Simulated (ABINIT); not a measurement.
# BP (P6_3mc): G0W0 with ABINIT, start to end, part 3 of 3

Wanted: ground state, empty states, screening and self-energy for BP (P6_3mc).

ABINIT 10.8.3; LDA and many-body steps on it, plane waves. Known limits of the many-body steps: not at the basis limit; coarse k mesh.

So far. Step 3 (Bands along the symmetry lines): The gap is 0.925 eV, as in the run before at this level. Step 4 (Empty states on the mesh, 3×3×2 mesh, 55 bands): On this mesh the gap is 0.925 eV.

### 5. Screening, 3×3×2 mesh, 51 bands, screening to 106.1 eV

The RPA dielectric matrix is built and inverted for each q.

This step: RPA screening on LDA, plane waves, norm-conserving pseudopotentials.

Input file run.abi:

```
acell 3*1.0 Angstrom
rprim 
  3.188315636131 0.000000000018 0.000000000000
  -1.594157818081 2.761162336164 0.000000000000
  0.000000000000 0.000000000000 5.290073530000
ntypat 2
znucl 5 15
natom 4
typat 1 1 2 2
xred 
  0.666666666667 0.333333333333 0.500407340000
  0.333333333333 0.666666666667 0.000407340000
  0.666666666667 0.333333333333 0.874592660000
  0.333333333333 0.666666666667 0.374592660000
pp_dirpath "pseudos"
pseudos "B.upf, P.upf"
ecut 34
ngkpt 3 3 2
nshiftk 1
shiftk 0 0 0
kptopt 1
chksymbreak 0
istwfk *1
occopt 1
irdwfk 1
optdriver 3
nband 51
ecuteps 3.9
inclvkb 2
awtr 1
symchi 1
indata_prefix "in"
outdata_prefix "out"
tmpdata_prefix "tmp"
```

Launch:

```bash
$ OMP_NUM_THREADS=1 mpirun -n 4 abinit run.abi > log
```

Numbers of over 12 decimals in the logs are rounded to 6 here.

The log of the run:

```text
.Version 10.8.3 of ABINIT. v10.8.2 released Aug 2026.

 Symmetries : space group P6_3 m c (#186); Bravais hP (primitive hexag.)
[... echo of the input left out ...]
== DATASET  1 ==================================================================
-   mpi_nproc: 4, omp_nthreads: 1 (-1 if OMP is not activated)

--- !DatasetInfo
iteration_state: {dtset: 1, }
dimensions: {natom: 4, nkpt: 6, mband: 51, nsppol: 1, nspinor: 1, nspden: 1, mpw: 2994, }
cutoff_energies: {ecut:  34.0, pawecutdg:  -1.0, }
electrons: {nelect:   1.60000000E+01, charge:   0.00000000E+00, occopt:   1.00000000E+00, tsmear:   1.00000000E-02, }

 SCREENING: Calculation of the susceptibility and dielectric matrices

 Based on a program developped by R.W. Godby, V. Olevano, G. Onida, and L. Reining.
 Incorporated in ABINIT by V. Olevano, G.-M. Rignanese, and M. Torrent.
.Using double precision arithmetic ; gwpc =  8

[... cell and pseudopotentials left out ...]
--------------------------------------------------------------------------------

 ==== K-mesh for the wavefunctions ====
 Number of points in the irreducible wedge :     6
[... list of points left out ...]
 Together with 12 symmetry operations and time-reversal symmetry
 yields    18 points in the full Brillouin Zone.

 ==== Q-mesh for the screening function ====
 Number of points in the irreducible wedge :     6
[... list of points left out ...]
 Together with 12 symmetry operations and time-reversal symmetry
 yields    18 points in the full Brillouin Zone.

 setmesh: FFT mesh size selected  =    20x   20x   36
          total number of points  =        14400

 vcoul_init : cutoff-mode = AUXILIARY_FUNCTION
 q-points for optical limit:   1
     1)      0.000010    0.000020    0.000030

- screening: taking advantage of time-reversal symmetry
- Maximum band index for partially occupied states nbvw = 8
- Remaining bands to be divided among processors   nbcw = 43
- Number of bands treated by each node ~10

 Number of electrons calculated from density =   16.0000; Expected =   16.0000
 average of density, n =  0.050911
 r_s =    1.6738
 omega_plasma =   21.7651 [eV]

 calculating chi0 at frequencies [eV] :
  1    0.000000E+00    0.000000E+00
  2    0.000000E+00    2.176506E+01

--------------------------------------------------------------------------------
  q-point number  1        q = ( 0.000000, 0.000000, 0.000000) [r.l.u.]
--------------------------------------------------------------------------------
[... chi0 elements left out ...]
 For q-point:  0.000010 0.000020 0.000030
  dielectric constant =  12.9267
  dielectric constant without local fields =  14.2847

  Average fulfillment of the sum rule on Im[epsilon] for q-point    1 :     65.94  [%]
[... wings left out ...]
  q-point number  2        q = ( 0.333333, 0.000000, 0.000000) [r.l.u.]
--------------------------------------------------------------------------------
[... chi0 elements left out ...]
  Average fulfillment of the sum rule on Im[epsilon] for q-point    2 :     74.13  [%]

 [... 4 further q-points ...]
```

Run time: 3.3 s. Hardware: 4 MPI ranks of Arm Neoverse V2, shared host; peak memory 0.38 GiB; 13 s of CPU time.

This step gave:

```
ε∞ with local fields, on this mesh, along the program's q direction : 12.93
the same without local fields                                       : 14.28
plasma frequency                                                    : 21.77 eV
plane waves in the screening matrix                                 : 123
```

Local fields lower ε∞ by 10 %. On a Γ-centred mesh this coarse the value itself is usually too large, while a short band sum pulls it down.

### 6. Self-energy, 3×3×2 mesh, 51 bands, screening to 106.1 eV

The self-energy is evaluated for the states that the input lists, and the levels follow from it, in one-shot runs by the linearised quasiparticle equation.

This step: G0W0 on LDA, plane waves, norm-conserving pseudopotentials.

Edit run.abi of step 5 so:

```diff
@@ -25,8 +25,17 @@
 irdwfk 1
-optdriver 3
+optdriver 4
 nband 51
+gwcalctyp 0
+ecutsigx 34
+symsigma 1
+nkptgw 2
+kptgw 
+  0.0000000000 0.0000000000 0.0000000000
+  0.3333333333 0.3333333333 0.0000000000
+bdgw 
+  7 10
+  6 11
 ecuteps 3.9
-inclvkb 2
-awtr 1
-symchi 1
+irdscr 1
+ppmodel 1
 indata_prefix "in"
```

The log of the run:

```text
.Version 10.8.3 of ABINIT. v10.8.2 released Aug 2026.

 Symmetries : space group P6_3 m c (#186); Bravais hP (primitive hexag.)
[... echo of the input left out ...]
== DATASET  1 ==================================================================
-   mpi_nproc: 4, omp_nthreads: 1 (-1 if OMP is not activated)

--- !DatasetInfo
iteration_state: {dtset: 1, }
dimensions: {natom: 4, nkpt: 6, mband: 51, nsppol: 1, nspinor: 1, nspden: 1, mpw: 2994, }
cutoff_energies: {ecut:  34.0, pawecutdg:  -1.0, }
electrons: {nelect:   1.60000000E+01, charge:   0.00000000E+00, occopt:   1.00000000E+00, tsmear:   1.00000000E-02, }

 SIGMA: Calculation of the GW corrections

 Based on a program developped by R.W. Godby, V. Olevano, G. Onida, and L. Reining.
 Incorporated in ABINIT by V. Olevano, G.-M. Rignanese, and M. Torrent.
.Using double precision arithmetic ; gwpc =  8

[... cell and pseudopotentials left out ...]
--------------------------------------------------------------------------------

 ==== K-mesh for the wavefunctions ====
 Number of points in the irreducible wedge :     6
[... list of points left out ...]
 Together with 12 symmetry operations and time-reversal symmetry
 yields    18 points in the full Brillouin Zone.

 ==== Q-mesh for screening function ====
 Number of points in the irreducible wedge :     6
[... list of points left out ...]
 Together with 12 symmetry operations and time-reversal symmetry
 yields    18 points in the full Brillouin Zone.

 vcoul_init : cutoff-mode = AUXILIARY_FUNCTION
 q-points for optical limit:   1
     1)      0.000010    0.000020    0.000030
 setmesh: FFT mesh size selected  =    27x   27x   54
          total number of points  =        39366

 Number of electrons calculated from density =   16.0000; Expected =   16.0000
 average of density, n =  0.050911
 r_s =    1.6738
 omega_plasma =   21.7651 [eV]

 === KS Band Gaps ===
  >>>> For spin  1
   Minimum direct gap =   2.7295 [eV], located at k-point      :   0.0000  0.0000  0.0000
   Fundamental gap    =   0.9250 [eV], Top of valence bands at :   0.0000  0.0000  0.0000
                                       Bottom of conduction at :   0.3333  0.3333  0.0000
 SIGMA fundamental parameters:
 PLASMON POLE MODEL  1
 number of plane-waves for SigmaX                 2973
 number of plane-waves for SigmaC and W            123
 number of plane-waves for wavefunctions          2973
 number of bands                                    51
 number of independent spin polarizations            1
 number of spinorial components                      1
 number of k-points in IBZ                           6
 number of q-points in IBZ                           6
 number of symmetry operations                      12
 number of k-points in BZ                           18
 number of q-points in BZ                           18
 number of frequencies for dSigma/dE                 9
 frequency step for dSigma/dE [eV]                0.25
 number of omega for Sigma on real axis              0
 max omega for Sigma on real axis  [eV]           0.00
 zcut for avoiding poles [eV]                     0.10

 EPSILON^-1 parameters (SCR file):
 dimension of the eps^-1 matrix on file            123
 dimension of the eps^-1 matrix used               123
 number of plane-waves for wavefunctions          2973
 number of bands                                    51
 number of q-points in IBZ                           6
 number of frequencies                               2
 number of real frequencies                          1
 number of imag frequencies                          1

 matrix elements of self-energy operator (all in [eV])

 Perturbative Calculation

--- !SelfEnergy_ee
iteration_state: {dtset: 1, }
kpoint     : [   0.000,    0.000,    0.000, ]
spin       : 1
KS_gap     :    2.730
QP_gap     :    3.542
Delta_QP_KS:    0.812
data: !SigmaeeData |
     Band     E0 <VxcDFT>   SigX SigC(E0)      Z dSigC/dE  Sig(E)    E-E0       E
        7   7.603 -13.385 -15.355   1.999   0.797  -0.254 -13.362   0.023   7.626
        8   7.603 -13.385 -15.355   1.999   0.797  -0.254 -13.362   0.023   7.626
        9  10.332 -11.841  -6.800  -3.998   0.801  -0.248 -11.006   0.835  11.167
       10  10.332 -11.841  -6.800  -3.998   0.801  -0.248 -11.006   0.835  11.167

--- !SelfEnergy_ee
iteration_state: {dtset: 1, }
kpoint     : [   0.333,    0.333,    0.000, ]
spin       : 1
KS_gap     :    5.738
QP_gap     :    6.636
Delta_QP_KS:    0.898
data: !SigmaeeData |
     Band     E0 <VxcDFT>   SigX SigC(E0)      Z dSigC/dE  Sig(E)    E-E0       E
        6   2.580 -12.132 -15.354   3.019   0.775  -0.291 -12.289  -0.157   2.423
        7   2.580 -12.132 -15.354   3.019   0.775  -0.291 -12.289  -0.157   2.423
        8   2.790 -12.129 -15.324   2.955   0.778  -0.285 -12.316  -0.187   2.603
        9   8.528 -10.277  -5.701  -3.707   0.818  -0.222  -9.567   0.711   9.238
       10  14.875 -12.471  -5.829  -5.259   0.776  -0.288 -11.397   1.074  15.949
       11  14.875 -12.471  -5.829  -5.259   0.776  -0.288 -11.397   1.074  15.949

== END DATASET(S) ==============================================================
================================================================================

 -outvars: echo values of variables after computation  --------
           etotal      0.0000000000E+00
            nband          51
             nkpt           6
          spgroup         186
 [... the other variables as echoed above ...]

 Calculation completed.
```

It took 2.6 s on 4 MPI ranks; peak memory 0.1 GiB.

Numbers from this step:

* G0W0 gap on the points computed: 1.612 eV
* starting gap on the mesh: 0.9249 eV
* k of the valence top: 0, 0, 0
* k of the conduction bottom: 0.3333, 0.3333, 0
* Z at the valence top: 0.797
* Z at the conduction bottom: 0.818
* least direct G0W0 gap on the computed points: 3.541 eV

The gap on the mesh goes from 0.92 eV to 1.61 eV, a correction of +0.69 eV.

Limits: finite bands, cutoff and mesh; coarse k mesh. v1 is the top filled band, c1 the lowest empty one. The levels before and after the correction (eV, zero at the valence-band top of each column):

```
           conduction bottom  valence top
Kohn-Sham               0.92         0.00
     G0W0               1.61         0.00
```

```
                           level  energy (eV)
Kohn-Sham                Γ v2-v1        0.000
Kohn-Sham                Γ c1-c2        2.730
Kohn-Sham  (0.333 0.333 0) v3-v2       -5.023
Kohn-Sham     (0.333 0.333 0) v1       -4.813
Kohn-Sham     (0.333 0.333 0) c1        0.925
Kohn-Sham  (0.333 0.333 0) c2-c3        7.272
     G0W0                Γ v2-v1        0.000
     G0W0                Γ c1-c2        3.541
     G0W0  (0.333 0.333 0) v3-v2       -5.203
     G0W0     (0.333 0.333 0) v1       -5.023
     G0W0     (0.333 0.333 0) c1        1.612
     G0W0  (0.333 0.333 0) c2-c3        8.323
```

### 7. Where the time went

Times are wall times on 4 MPI ranks of Arm Neoverse V2, shared host, good to a factor of about two.

```
                          step   time  share  memory (GiB)
                  ground state  5.7 s   21 %          0.28
bands along the symmetry lines  9.1 s   34 %          0.29
      empty states on the mesh  6.3 s   23 %          0.26
                     screening  3.3 s   12 %          0.38
                   self-energy  2.6 s   10 %           0.1
```

### 8. Summary of results

- LDA gap: 0.92 eV, indirect
- G0W0 gap on the mesh: 1.61 eV
- GW settings: 3×3×2 mesh, 51 bands, screening to 106.1 eV, Godby-Needs plasmon pole
- known limits: not at the basis limit; coarse k mesh

G0W0 moves the gap on the mesh from 0.92 eV to 1.61 eV (+0.69 eV), with Z of 0.80 and 0.82 at the edges. Local fields lower the RPA ε∞ on this mesh from 14.28 to 12.93; a Γ-centred mesh this coarse tends to raise both, most where the direct gap is narrow, while a short band sum lowers them. Only 2 of the mesh's irreducible points were corrected, so a valley elsewhere could overtake. Bands and cutoff are finite, so the gap is not at the basis limit. The miss can reach some tenths of an eV and take either sign; the mesh is an error of its own. In the G0W0 run levels were corrected at 2 k points alone, so a gap called «on the mesh» is the least over those, and an edge elsewhere would be missed. The 3×3×2 mesh is coarse for this cell, which bears on the long-range parts of exchange and screening.

[Paths, hosts, dates, memory and timing lines, banners, echoed tables and standing remarks are left out of the program output.]

[Logs are printed without paths, hosts, clocks, repeated set-up lines and the standing remarks that a program may print on its own settings, such as how far it seeks lower states.]

[Runs of the session that timed out or met a known fault of the program may be left out.]

[Hosts, paths, dates, database ids (printed as entryN), source tags and the programs' standing remarks are cut or masked in the printed files.]

[G0W0 gaps are taken among the corrected bands and points alone; a level outside them can change the order at an edge.]

[Where the unnamed code stands beside ABINIT at settings called matched, ABINIT's density can come from a denser mesh and the files from another edition; pairs whose starting gaps differed by over 0.03 eV were left out, so agreement reads better than it is.]
